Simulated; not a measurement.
**Predicting a coupling of NiPbO3 from a short series in U**

How does one exchange coupling of NiPbO3 follow the Hubbard U? One row of the series is withheld as a test of the fit.

Method: PBEsol with U = 6 eV on Ni d; plane-wave spin-polarised DFT, collinear, default PAW files, exchange couplings from one run's states.

In doubt: warnings of the run leave room for a lower electronic state (in some of the runs), so energies may not be the lowest and differences between runs may mislead.

## Step 1: The starting structure

Symmetry: R3c, No. 161, trigonal system. Conventional cell: a = 5.392 Å, b = 5.392 Å, c = 14.017 Å, α = 90.00°, β = 90.00°, γ = 120.00°. Nearest to Ni lie 6 O at 2.03 to 2.11 Å. Nearest to Pb lie 6 O at 2.15 to 2.30 Å. O has 2 Ni at 2.03 to 2.11 Å and 2 Pb at 2.15 to 2.30 Å nearest. Farther neighbours and most contacts between anions are not listed.

Coordinates:

```cif
data_structure
_symmetry_space_group_name_H-M 'P 1'
_symmetry_Int_Tables_number 1
_cell_length_a 5.6145
_cell_length_b 5.6145
_cell_length_c 5.6145
_cell_angle_alpha 57.396
_cell_angle_beta 57.396
_cell_angle_gamma 57.396
_cell_volume 117.64
loop_
_atom_site_label
_atom_site_type_symbol
_atom_site_fract_x
_atom_site_fract_y
_atom_site_fract_z
_atom_site_occupancy
Ni1 Ni 0.00177 0.00177 0.00177 1
Ni2 Ni 0.50177 0.50177 0.50177 1
Pb3 Pb 0.78611 0.78611 0.78611 1
Pb4 Pb 0.28611 0.28611 0.28611 1
O5 O 0.87051 0.62493 0.21573 1
O6 O 0.62493 0.21573 0.87051 1
O7 O 0.21573 0.87051 0.62493 1
O8 O 0.37051 0.71573 0.12493 1
O9 O 0.71573 0.12493 0.37051 1
O10 O 0.12493 0.37051 0.71573 1
```

## Step 2: The reference run

The input, input.yaml:

```yaml
crystal:
  lattice:
    - [2.6960094919, 1.5565418059, 4.6723632605]
    - [-2.6960094919, 1.5565418059, 4.6723632605]
    - [0.0, -3.1130836118, 4.6723632605]
  atoms:
    - { symbol: Ni, position: [0.00176521, 0.00176521, 0.00176521], spin: 1.6 }
    - { symbol: Ni, position: [0.50176521, 0.50176521, 0.50176521], spin: -1.6 }
    - { symbol: Pb, position: [0.78610771, 0.78610771, 0.78610771] }
    - { symbol: Pb, position: [0.28610771, 0.28610771, 0.28610771] }
    - { symbol: O, position: [0.8705098, 0.62492632, 0.21572921] }
    - { symbol: O, position: [0.62492632, 0.21572921, 0.8705098] }
    - { symbol: O, position: [0.21572921, 0.8705098, 0.62492632] }
    - { symbol: O, position: [0.3705098, 0.71572921, 0.12492632] }
    - { symbol: O, position: [0.71572921, 0.12492632, 0.3705098] }
    - { symbol: O, position: [0.12492632, 0.3705098, 0.71572921] }
magnetization:
  spin_polarized: true
kpoints:
  mp_grid: { grid: [6, 6, 6] }
  band_path:
    path:
      - [0.0, 0.0, 0.0]
      - [-0.5, -0.5, -0.5]
      - [-0.5, -0.2406539565, -0.7593460435]
      - [-0.2406539565, 0.2406539565, -0.5]
      - [0.0, 0.0, -0.5]
      - [0.0, 0.0, 0.0]
      - [0.0, 0.3703269782, -0.3703269783]
    npoints: 11
hamiltonian:
  xc: pbesol
  hubbard:
    sites: [{ species: Ni, l: d, u_eff: 6.0, starting_ns: occupation_matrices }]
    projectors: ortho-atomic
scf:
  occupations: { method: fermi_dirac, width: 0.05 }
  lower_state_search: "off"
output:
  write_bands: true
  eigenstates:
    nscf_kmesh: { grid: [6, 6, 6] }
    top_band: c100
    exchange_couplings: { magnetic: [{ species: Ni }] }
checkpoint:
  read: ground.run
```

Run with:

```
dft run input.yaml --threads 4 --pin off --max-ram 15360MiB --backend cpu --events-out ev --progress --plain --runs-dir out
```

Numbers of over 12 decimals in the logs are rounded to 6 here.

Output:

```text
[...]
k-point 1 ↑: bands = [... 46 lower, 9.1789, 9.2862, 9.8423, 9.9953, 10.9327, 12.6751, 14.2675, 14.3006, ... 8 higher]
  k-point 2 ↑: bands = [... 46 lower, 9.0293, 9.1322, 9.7558, 10.1014, 11.7241, 12.6561, 14.1980, 14.2479, ... 8 higher]
  k-point 39 ↓: bands = [... 46 lower, 9.1770, 9.1770, 10.0073, 10.0073, 12.4137, 12.4295, 14.1533, 14.1533, ... 8 higher]
Occupation matrices written to <dir>
[key lines of the parts left out:]
SCF converged after 15 iterations
Magnetization: -0.0000 μB (50.0000 up, 50.0000 down)
Free energy (F): -38475.048755 eV
Fermi energy:    10.334863 eV
```

The job ended after 9.3 min (4 threads of Arm Neoverse V2, shared host; peak memory 2.5 GiB; 37 min of CPU time).

The state is antiferromagnetic, the couplings are taken by the formula for constrained moments, and E = −Σ J_ij e_i·e_j over ordered pairs of unit vectors. The series follows the Ni–Ni pairs at 3.89 Å that are the strongest in this run. The other runs read the same saved state with another U_eff and converge it again.

## Step 3: The series

| U (eV) | J (meV) | mean-field temperature (K) | largest moment (μB) | cheapest rotation on the mesh | gap |
| --- | --- | --- | --- | --- | --- |
| 3 | -7.192 | 322 | 1.53 | not negative | none |
| 4.5 | ? | ? | ? | ? | ? |
| 6 | -4.424 | 196 | 1.64 | not negative | open |
| 7.5 | -3.411 | 151 | 1.69 | not negative | open |
| 9 | -2.587 | 114 | 1.72 | not negative | open |

The cheapest rotation is the lowest energy of a small turn of the moments; a negative one marks a state that is not the lowest by its couplings. Wanted: J at U = 4.5 eV.

## Step 4: The fit

As a first guess: antiferromagnetic exchange by virtual hops, direct or through an anion, goes as t²/(U + Δ) in its simplest form, with a hopping t and an offset Δ that U does not change. Then 1/|J| is a straight line in U: 1/|J| = a + b U.

| x = U | y = 1/\|J\| | x − x̄ | y − ȳ | fit |
| --- | --- | --- | --- | --- |
| 3 | 0.1390 | -3.38 | -0.122 | 0.1257 |
| 6 | 0.2260 | -0.375 | -0.0352 | 0.2461 |
| 7.5 | 0.2932 | 1.12 | 0.0320 | 0.3064 |
| 9 | 0.3865 | 2.62 | 0.125 | 0.3666 |

With x̄ = 6.375 and ȳ = 0.2612, least squares gives b = Σ(x − x̄)(y − ȳ)/Σ(x − x̄)² = 0.04015 and a = ȳ − b x̄ = 0.005239. At x = 4.5 the line gives y = 0.1859, so J = -5.38 meV.

## Step 5: Summary of results

| Quantity | Value |
| --- | --- |
| J predicted by the fit | -5.38 meV |
| J of the withheld run | -5.66 meV |
| mean-field temperature of the withheld run | 251 K |
| largest moment of the withheld run | 1.59 μB |
| its cheapest rotation and gap | not negative, open |

**Reading.** The fit predicts -5.38 meV, and the withheld run gave -5.66 meV: a miss of 4.9 %. The line holds the rows used within 11 % of J, so the simple law is only rough over this range. No offset Δ is read from this fit. A straight line in J itself holds these rows as well or better (within 9 %), so the series does not single out the hopping form.

Caveats: Temperatures are mean-field values for classical spins, which lie above the model's own transition. Against total energies, these couplings put the other orders at 53 meV («ferro ++», self-consistent 53) a magnetic atom above «antiferro +−» (free energies at a smearing of 0.05 eV; pairs out to 11.5 Å, the last 1 Å of which moves the sums by up to 0.013 meV; q in fractions of the reciprocal vectors of the smallest cell). The cell is a computed entry of a database, at its computed volume; whether it is the phase that this substance takes at low temperature was not checked, so the results belong to this structure alone. The program's own search for lower states was off in the run that this rests on.

[Logs and program files are shortened in this print: banners, set-up blocks, solver, clock and traceback lines can be left out without a mark of their own.]

[Logs are printed without paths, hosts, clocks, repeated set-up lines and the standing remarks that a program may print on its own settings, such as how far it seeks lower states.]

[Hosts, paths, dates, database ids (printed as entryN), source tags and the programs' standing remarks are cut or masked in the printed files.]

[Where a cell is said to come from a database of computed structures, the database is the Materials Project.]
